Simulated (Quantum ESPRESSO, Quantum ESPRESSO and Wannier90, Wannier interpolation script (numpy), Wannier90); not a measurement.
## Turning the moments of MnS

The moments of MnS are set along different axes. Does the Hall vector follow them, and does its size change?

Program: Quantum ESPRESSO and Wannier90. Level of theory: PBE with U = 4 eV on Mn, plane waves, spinors with spin–orbit coupling; Wannier interpolation. Results are calculated unless marked as measured.

The database entry behind the starting cell differs from later determinations by our own check (an axis about 0.2 % short against later determinations), so it need not match the best structure at ambient conditions.

## (1) The structure

Symmetry: Fm-3m, No. 225, cubic system. The conventional cell has a = 5.209 Å, b = 5.209 Å, c = 5.209 Å, α = 90.00°, β = 90.00°, γ = 90.00°. Nearest to Mn lie 6 S at 2.60 Å. S has 6 Mn at 2.60 Å nearest. Farther neighbours and most contacts between anions are not listed.

The cell is taken from the Crystallography Open Database. 

## (2) SCF on spinors, Quantum ESPRESSO

Anomalous and spin Hall currents need spin–orbit coupling here, so the states are spinors from the start. The run fixes the density and the energy scale for the windows of the Wannier step. With the coupling on, the direction of the moments lowers the symmetry and decides which components may be finite.

Starting order: parallel moments, majority spin along (0.00, 0.00, 1.00).

Input file scf.in:

```
&control
  calculation = 'scf', prefix = 'w', outdir = './tmp', pseudo_dir = './pseudo'
/
&system
  ibrav = 0, nat = 2, ntyp = 2
  ecutwfc = 82
  occupations = 'smearing', smearing = 'fd', degauss = 0.003675
  nbnd = 31
  noncolin = .true., lspinorb = .true.
  starting_magnetization(1) = 0.450, angle1(1) = 0.0000, angle2(1) = 0.0000
/
&electrons
  conv_thr = 1e-09, mixing_beta = 0.4, mixing_mode = 'plain', electron_maxstep = 100
/
CELL_PARAMETERS angstrom
 0.00000000 2.60450000 2.60450000
 2.60450000 0.00000000 2.60450000
 2.60450000 2.60450000 0.00000000
ATOMIC_SPECIES
 Mn 1.0 Mn.upf
 S 1.0 S.upf
ATOMIC_POSITIONS crystal
 Mn 0.00000000 0.00000000 0.00000000
 S 0.50000000 0.50000000 0.50000000
K_POINTS automatic
 7 7 7 0 0 0
HUBBARD ortho-atomic
 U Mn-3d 4.0
```

Started as:

```bash
OMP_NUM_THREADS=1 mpirun -n 4 pw.x -nk 4 -in scf.in > scf.out
```

The program printed:

```text
[excerpt: banner, timings and solver notes left out]
Program PWSCF v.7.5 starts
     bravais-lattice index     =            0
     lattice parameter (alat)  =       6.9605  a.u.
     unit-cell volume          =     238.4513 (a.u.)^3
     number of atoms/cell      =            2
     number of atomic types    =            2
     number of electrons       =        21.00
     number of Kohn-Sham states=           31
[...]
Note: The following floating-point exceptions are signalling: IEEE_UNDERFLOW_FLAG
Note: The following floating-point exceptions are signalling: IEEE_UNDERFLOW_FLAG
Note: The following floating-point exceptions are signalling: IEEE_UNDERFLOW_FLAG
Note: The following floating-point exceptions are signalling: IEEE_UNDERFLOW_FLAG
Note: The following floating-point exceptions are signalling: IEEE_UNDERFLOW_FLAG
Note: The following floating-point exceptions are signalling: IEEE_UNDERFLOW_FLAG
[key lines of the parts left out:]
total magnetization       =    -0.00    -0.00     5.00 Bohr mag/cell
!    total energy              =    -239.90794577 Ry
the Fermi energy is    10.7155 ev
convergence has been achieved in  12 iterations
```

It took 59 s on 4 MPI ranks of Arm Neoverse V1, shared host.

Numbers from this step:

```yaml
fermi_energy: 10.72 eV
magnetization: 0, 0, 5 μB
absolute_magnetization: 5 μB
```

The run ends ferromagnetic, in the typed pattern.

## (3) States on the Wannier mesh

This interface needs every point of a uniform mesh, without symmetry, and many empty states for the outer window.

Input file nscf.in:

```
&control
  calculation = 'nscf', prefix = 'w', outdir = './tmp', pseudo_dir = './pseudo', verbosity = 'low'
/
&system
  ibrav = 0, nat = 2, ntyp = 2
  ecutwfc = 82
  occupations = 'smearing', smearing = 'fd', degauss = 0.003675
  nbnd = 40
  noncolin = .true., lspinorb = .true.
  starting_magnetization(1) = 0.450, angle1(1) = 0.0000, angle2(1) = 0.0000
  nosym = .true., noinv = .true.
/
&electrons
  conv_thr = 1e-09, mixing_beta = 0.4, mixing_mode = 'plain', electron_maxstep = 100, diago_full_acc = .true.
/
CELL_PARAMETERS angstrom
 0.00000000 2.60450000 2.60450000
 2.60450000 0.00000000 2.60450000
 2.60450000 2.60450000 0.00000000
ATOMIC_SPECIES
 Mn 1.0 Mn.upf
 S 1.0 S.upf
ATOMIC_POSITIONS crystal
 Mn 0.00000000 0.00000000 0.00000000
 S 0.50000000 0.50000000 0.50000000
K_POINTS crystal
125
 0.0000000000 0.0000000000 0.0000000000 0.00800000
 0.0000000000 0.0000000000 0.2000000000 0.00800000
 0.0000000000 0.0000000000 0.4000000000 0.00800000
 ... (the rest of the uniform mesh)
HUBBARD ortho-atomic
 U Mn-3d 4.0
```

Started as:

```bash
OMP_NUM_THREADS=1 mpirun -n 4 pw.x -nk 4 -in nscf.in > nscf.out
```

The program printed:

```text
[excerpt: banner, timings and solver notes left out]
[banner, memory and clock lines left out]
     bravais-lattice index     =            0
     lattice parameter (alat)  =       6.9605  a.u.
     unit-cell volume          =     238.4513 (a.u.)^3
     number of atoms/cell      =            2
     number of atomic types    =            2
     number of electrons       =        21.00
     number of Kohn-Sham states=           40
     kinetic-energy cutoff     =      82.0000  Ry
     charge density cutoff     =     328.0000  Ry
[...]
Hubbard U routines
Note: The following floating-point exceptions are signalling: IEEE_UNDERFLOW_FLAG
Note: The following floating-point exceptions are signalling: IEEE_UNDERFLOW_FLAG
Note: The following floating-point exceptions are signalling: IEEE_UNDERFLOW_FLAG
Note: The following floating-point exceptions are signalling: IEEE_UNDERFLOW_FLAG
Note: The following floating-point exceptions are signalling: IEEE_UNDERFLOW_FLAG
Note: The following floating-point exceptions are signalling: IEEE_UNDERFLOW_FLAG
Note: The following floating-point exceptions are signalling: IEEE_UNDERFLOW_FLAG
[key lines of the parts left out:]
the Fermi energy is    10.7115 ev
```

Run time: 2.5 min. Hardware: 4 MPI ranks.

## (4) Overlaps, projections and spin matrices

Overlaps between neighbouring points give spreads and the position operator; the spin matrices serve the spin current.

Input file pw2wan.in:

```
&inputpp
  outdir = './tmp', prefix = 'w', seedname = 'w'
  write_mmn = .true., write_amn = .true., write_spn = .true., spn_formatted = .true.
/
```

Started as:

```bash
OMP_NUM_THREADS=1 mpirun -n 4 pw2wannier90.x -in pw2wan.in > pw2wannier90.out
```

The program printed:

```text
[excerpt: banner, timings and solver notes left out]
[banner, memory and clock lines left out]
     Reading nscf_save data
     ./tmp/w.save/
     IMPORTANT: XC functional enforced from input :
     Exchange-correlation= PBE
                           (   1   4   3   4   0   0   0)
     Any further DFT definition will be discarded
     Please, verify this is what you really want
     Reading collected, re-writing distributed wavefunctions
      Spin CASE ( non-collinear )
  Wannier mode is: standalone
  -----------------
  *** Reading nnkp
  -----------------
[...]
0.000000    0.000000    0.000000  2  1  1    1.000000
[... cut ...]
  *** Compute  A projections
  Number of local k points =      125
  AMN calculated
  ---------------
  *** Compute  M
  ---------------
  Number of local k points =      125
  MMN calculated
  ------------------
  *** Compute  Spin
  ------------------
  Number of local k points =      125
  SPIN calculated
  *** Orbital terms are not computed
  *** SHC terms are not computed
  ----------------
  *** Write bands
  ----------------
  *** Plot info is not printed
  *** Parity info is not printed
  ------------
  *** Stop pp
  ------------
     Internal routines:
     Internal routines:
```

Run time: 33 s. Hardware: 4 MPI ranks.

## (5) Wannier90

The subspace is chosen for smoothness across the zone with the frozen states kept; with no localisation steps the functions are the projections of the trial orbitals on that subspace.

Input file w.win:

```
num_wann = 20
num_bands = 32
exclude_bands = 1-8
dis_win_max = 22.34
dis_froz_max = 14.24
dis_num_iter = 40
dis_conv_tol = 1e-7
dis_mix_ratio = 0.8
num_iter = 0
conv_tol = 1e-6
conv_window = 4
num_print_cycles = 50
guiding_centres = true
spinors = true
spn_formatted = true
write_u_matrices = true
begin projections
f=0.000000,0.000000,0.000000:s;d
f=0.500000,0.500000,0.500000:s;p
end projections
begin unit_cell_cart
ang
 0.00000000 2.60450000 2.60450000
 2.60450000 0.00000000 2.60450000
 2.60450000 2.60450000 0.00000000
end unit_cell_cart
begin atoms_frac
Mn 0.00000000 0.00000000 0.00000000
S 0.50000000 0.50000000 0.50000000
end atoms_frac
mp_grid = 5 5 5
begin kpoints
 0.0000000000 0.0000000000 0.0000000000
 0.0000000000 0.0000000000 0.2000000000
 0.0000000000 0.0000000000 0.4000000000
 ... (the rest of the uniform mesh)
end kpoints
```

Started as:

```bash
OMP_NUM_THREADS=1 mpirun -n 4 wannier90.x w > wannier90.out
```

The program printed:

```text
[excerpt: banners, tables of k-points and intermediate centres left out]
                                    SYSTEM
                                    ------
                              Lattice Vectors (Ang)
                    a_1     0.000000   2.604500   2.604500
                    a_2     2.604500   0.000000   2.604500
                    a_3     2.604500   2.604500   0.000000
                   Unit Cell Volume:      35.33484  (Ang^3)
                        Reciprocal-Space Vectors (Ang^-1)
                    b_1    -1.206217   1.206217   1.206217
[...]
 All done: wannier90 exiting
```

This step gave:

```yaml
gauge_invariant_spread: 25.04 Å²
diagonal_spread: 18.75 Å²
off_diagonal_spread: 9.647 Å²
total_spread: 53.43 Å²
```

Interpolated by postw90 (geninterp) along a path through the zone, the model misses the run's bands near the Fermi energy by 65 meV r.m.s. (408 meV at most).

## (6) Sums over the zone

Now the model is summed over the zone. Several meshes show the convergence; the finer ones use the symmetry of the state to skip equivalent points.

A script takes Wannier90's subspace and gauge as they are, with no iterations of its own, and reads the exact spin matrices. Pairs of states closer than 0.02 eV are damped in the spin and orbital sums (the key broadening serves the optics alone). Meshes are rounded to multiples of the Wannier mesh, and the results are averaged over the point group, which imposes its zeros and equalities. Vectors are given as (σ_yz, σ_zx, σ_xy). The axis is that of the majority spin, which the programs print as a positive magnetization (up less down electrons); the magnetic moment of electrons points against their spin, so papers that count along it give the other sign.

Input file berry.in:

```
seed = w
model = wannier90
reduce_mesh = true
fermi_energy = 10.67351
temperature = 200
threads = 4
moments = -0.000 -0.000 4.509  -0.000 -0.000 0.115
meshes = 35 35 35  70 70 70  105 105 105
outer_window = -4.21 22.34
frozen_window = -4.21 14.24
broadening = 0.05
plane = -0.0 -0.5 -0.5  0 1 0  0 0 1
plane_points = 61
filled_bands = 13
```

Started as:

```bash
python berry.py berry.in
```

The program printed:

```text
Wannier interpolation of Berry-phase quantities

 bands 32, functions 20, k-points 125 (5 5 5), neighbours 8
 states in the outer window: 27 to 31; frozen: 17 to 20
 subspace: Omega_I = 25.0411 A^2 [...]; least singular value of the projections 9.84e-02; [...]; share on the trial orbitals 0.9578
 total spread 51.8416 A^2
   n      centre (A)                     spread (A^2)
   1   -1.3543    0.0000    0.0000    22.4744
   2    0.0521   -0.0521   -0.0521     5.1923
   3    0.0000    0.0000    0.0000     0.5907
   4    0.0000    0.0000    0.0000     1.0074
   5    0.0000    0.0000    0.0000     0.5899
   6    0.0000    0.0000    0.0000     1.1818
[...]
sums are averaged over 16 operations of the point group (8 with time reversal)
 model ready after 1 s

 anomalous Hall conductivity at the Fermi level (S/cm)
   mesh            T = 0: yz          zx          xy    |  T: yz          zx          xy       seconds   points summed
   35   35   35          0.0         0.0         0.0  |         0.0         0.0         0.0       9.5     42875
   70   70   70          0.0         0.0         4.5  |         0.0         0.0         4.6       6.7     30500
  105  105  105          0.0         0.0         4.0  |         0.0         0.0         4.0      19.8     90750
 mesh 35 35 35: spin Hall z:xy x:yz y:zx       1.1      -1.8      -1.8; orbital    -142.1    -142.1    -141.7; Nernst   0.000   0.000   0.000
 mesh 70 70 70: spin Hall z:xy x:yz y:zx      -0.9      -1.9      -1.8; orbital    -142.3    -141.6    -141.5; Nernst   0.000   0.000  -0.002
 mesh 105 105 105: spin Hall z:xy x:yz y:zx      -0.6      -1.9      -1.8; orbital    -142.3    -141.6    -141.5; Nernst   0.000   0.000  -0.002
 largest part removed by the averaging on the shifted mesh 35 35 35 (noise of model and mesh): ahc 0, shc 0, ohc 0

 at the Fermi level, T = 200 K: states below 13.000, density of states 0.005 /eV a cell
 anomalous Nernst conductivity yz zx xy (A/(m K)):     0.000     0.000    -0.002
 plasma energies xx yy zz (eV):    0.325    0.325    0.330
 spin moment of the model (muB):    0.000    0.000    4.999
 orbital moment about the atoms (muB):   0.0000   0.0000   0.0061
 spin Hall conductivity ((hbar/e) S/cm); rows current, columns field
   x         0.0        0.0        0.0
             0.0        0.0       -1.9
             0.0        1.8        0.0
   y         0.0        0.0        1.9
             0.0        0.0        0.0
            -1.8        0.0        0.0
   z         0.0       -0.6        0.0
             0.6        0.0        0.0
             0.0        0.0        0.0
 orbital (atom-centred) Hall conductivity ((hbar/e) S/cm); rows current, columns field
   x         0.0        0.0        0.0
             0.0        0.0     -141.6
             0.0      141.5        0.0
   y         0.0        0.0      141.6
             0.0        0.0        0.0
          -141.5        0.0        0.0
   z         0.0     -142.3        0.0
           142.3        0.0        0.0
             0.0        0.0        0.0
[...]
curvature map on 61 x 61 points: largest |Omega| x y z (A^2)        0.0        1.5        1.8

 hybrid Wannier centres of the lowest 13 bands of the model
   normal  place   least direct gap (eV)   Chern number
   b1      0.0          2.631                  0
   b1      0.5          2.770                  0
   b2      0.0          2.631                  0
   b2      0.5          2.770                  0
   b3      0.0          2.633                  0
   b3      0.5          2.770                  0

 done after 45 s
```

Wall time 46 s (4 threads); peak memory 0.24 GiB; 2.5 min of CPU time.

The model misses the run's bands near the Fermi energy by more than 50 meV r.m.s. or 400 meV, so its sums are not taken as properties.

Read from the output:

| Property | Result |
| --- | --- |
| least singular value of the projections | 0.09838 |
| miss along the path near the Fermi energy, r.m.s. | 0.0648 eV |
| miss along the path near the Fermi energy, largest | 0.4078 eV |

## (7) SCF on spinors, Quantum ESPRESSO

The moments are set along another axis, and the chain is run anew.

Starting order: parallel moments, majority spin along (0.58, 0.58, 0.58).

scf.in: that of step 2 with these lines changed.

```diff
@@ -9,3 +9,3 @@
   noncolin = .true., lspinorb = .true.
-  starting_magnetization(1) = 0.450, angle1(1) = 0.0000, angle2(1) = 0.0000
+  starting_magnetization(1) = 0.450, angle1(1) = 54.7356, angle2(1) = 45.0000
 /
```

Started as:

```bash
OMP_NUM_THREADS=1 mpirun -n 4 pw.x -nk 4 -in scf.in > scf.out
```

The program printed:

```text
[excerpt: banner, timings and solver notes left out]
[banner, memory and clock lines left out]
     bravais-lattice index     =            0
     lattice parameter (alat)  =       6.9605  a.u.
     unit-cell volume          =     238.4513 (a.u.)^3
     number of atoms/cell      =            2
     number of atomic types    =            2
     number of electrons       =        21.00
[...]
Note: The following floating-point exceptions are signalling: IEEE_UNDERFLOW_FLAG
Note: The following floating-point exceptions are signalling: IEEE_UNDERFLOW_FLAG
Note: The following floating-point exceptions are signalling: IEEE_UNDERFLOW_FLAG
Note: The following floating-point exceptions are signalling: IEEE_UNDERFLOW_FLAG
Note: The following floating-point exceptions are signalling: IEEE_UNDERFLOW_FLAG
Note: The following floating-point exceptions are signalling: IEEE_UNDERFLOW_FLAG
[key lines of the parts left out:]
total magnetization       =     2.89     2.89     2.89 Bohr mag/cell
!    total energy              =    -239.90794576 Ry
the Fermi energy is    10.7155 ev
convergence has been achieved in  12 iterations
```

Wall time 64 s (4 MPI ranks).

This step gave:

```yaml
fermi_energy: 10.72 eV
magnetization: 2.89, 2.89, 2.89 μB
absolute_magnetization: 5 μB
```

The run ends ferromagnetic, in the typed pattern.

(Part 1 of 2 ends here.)

[Logs and program files are shortened in this print: banners, set-up blocks, solver, clock and traceback lines can be left out without a mark of their own.]

[Logs are printed without paths, hosts, clocks, repeated set-up lines and the standing remarks that a program may print on its own settings, such as how far it seeks lower states.]

[Hosts, paths, dates, database ids (printed as entryN), source tags and the programs' standing remarks are cut or masked in the printed files.]

[Where a cell is said to come from a database of computed structures, the database is the Materials Project.]

[Lattice constants of own cells that a recipe calls measured were typed without a cited source.]
